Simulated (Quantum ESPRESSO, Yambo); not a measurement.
NaF (Villiaumite), treated twice.

The database entry behind the starting cell differs from later determinations by our own check (0.1 to 0.3 % short, probably kX units), so it need not match the best structure at ambient conditions.

```
Na F
1.0
     0.00000    2.31000    2.31000
     2.31000    0.00000    2.31000
     2.31000    2.31000    0.00000
Na F
1 1
Cartesian
  0.0000 0.0000 0.0000
  2.3100 2.3100 2.3100
```

The cell and positions come from the Crystallography Open Database and are kept as given unless a step says otherwise.

The first (Yambo, G0W0 on PBE, norm-conserving files, 6×6×6 mesh, 126 bands, screening to 231.3 eV, Godby-Needs plasmon pole) moved the gap on the mesh from 6.39 eV to 10.51 eV.

What gap does the second give (Yambo, one-shot Hartree-Fock on PBE, norm-conserving files, 6×6×6 mesh, 126 bands, static)?

18.19 eV, that is +7.67 eV from the first. Without screening, exchange opens the gap far too much.

Wall times in the study that this comes from, which may hold more runs than are used here (NaF, 2 atoms, cutoff 76 Ry), all on 4 MPI ranks of Arm Neoverse V2, shared host:

| program | run | level | k-mesh | bands | screening cutoff | frequencies | wall time |
| --- | --- | --- | --- | --- | --- | --- | --- |
| Quantum ESPRESSO's pw.x | SCF | PBE | 8×8×8 | – | – | – | 3 s |
| Quantum ESPRESSO's pw.x | states at fixed density | PBE | 6×6×6 | 298 | – | – | 27 s |

Each time is that of one step. Some steps read the files of earlier runs, which need not all be listed here.

[Paths, hosts, dates, memory and timing lines, banners, echoed tables and standing remarks are left out of the program output.]

[Logs are printed without paths, hosts, clocks, repeated set-up lines and the standing remarks that a program may print on its own settings, such as how far it seeks lower states.]

[Runs of the session that timed out or met a known fault of the program may be left out.]

[Hosts, paths, dates, database ids (printed as entryN), source tags and the programs' standing remarks are cut or masked in the printed files.]

[This study's Quantum ESPRESSO runs used version 7.5.]
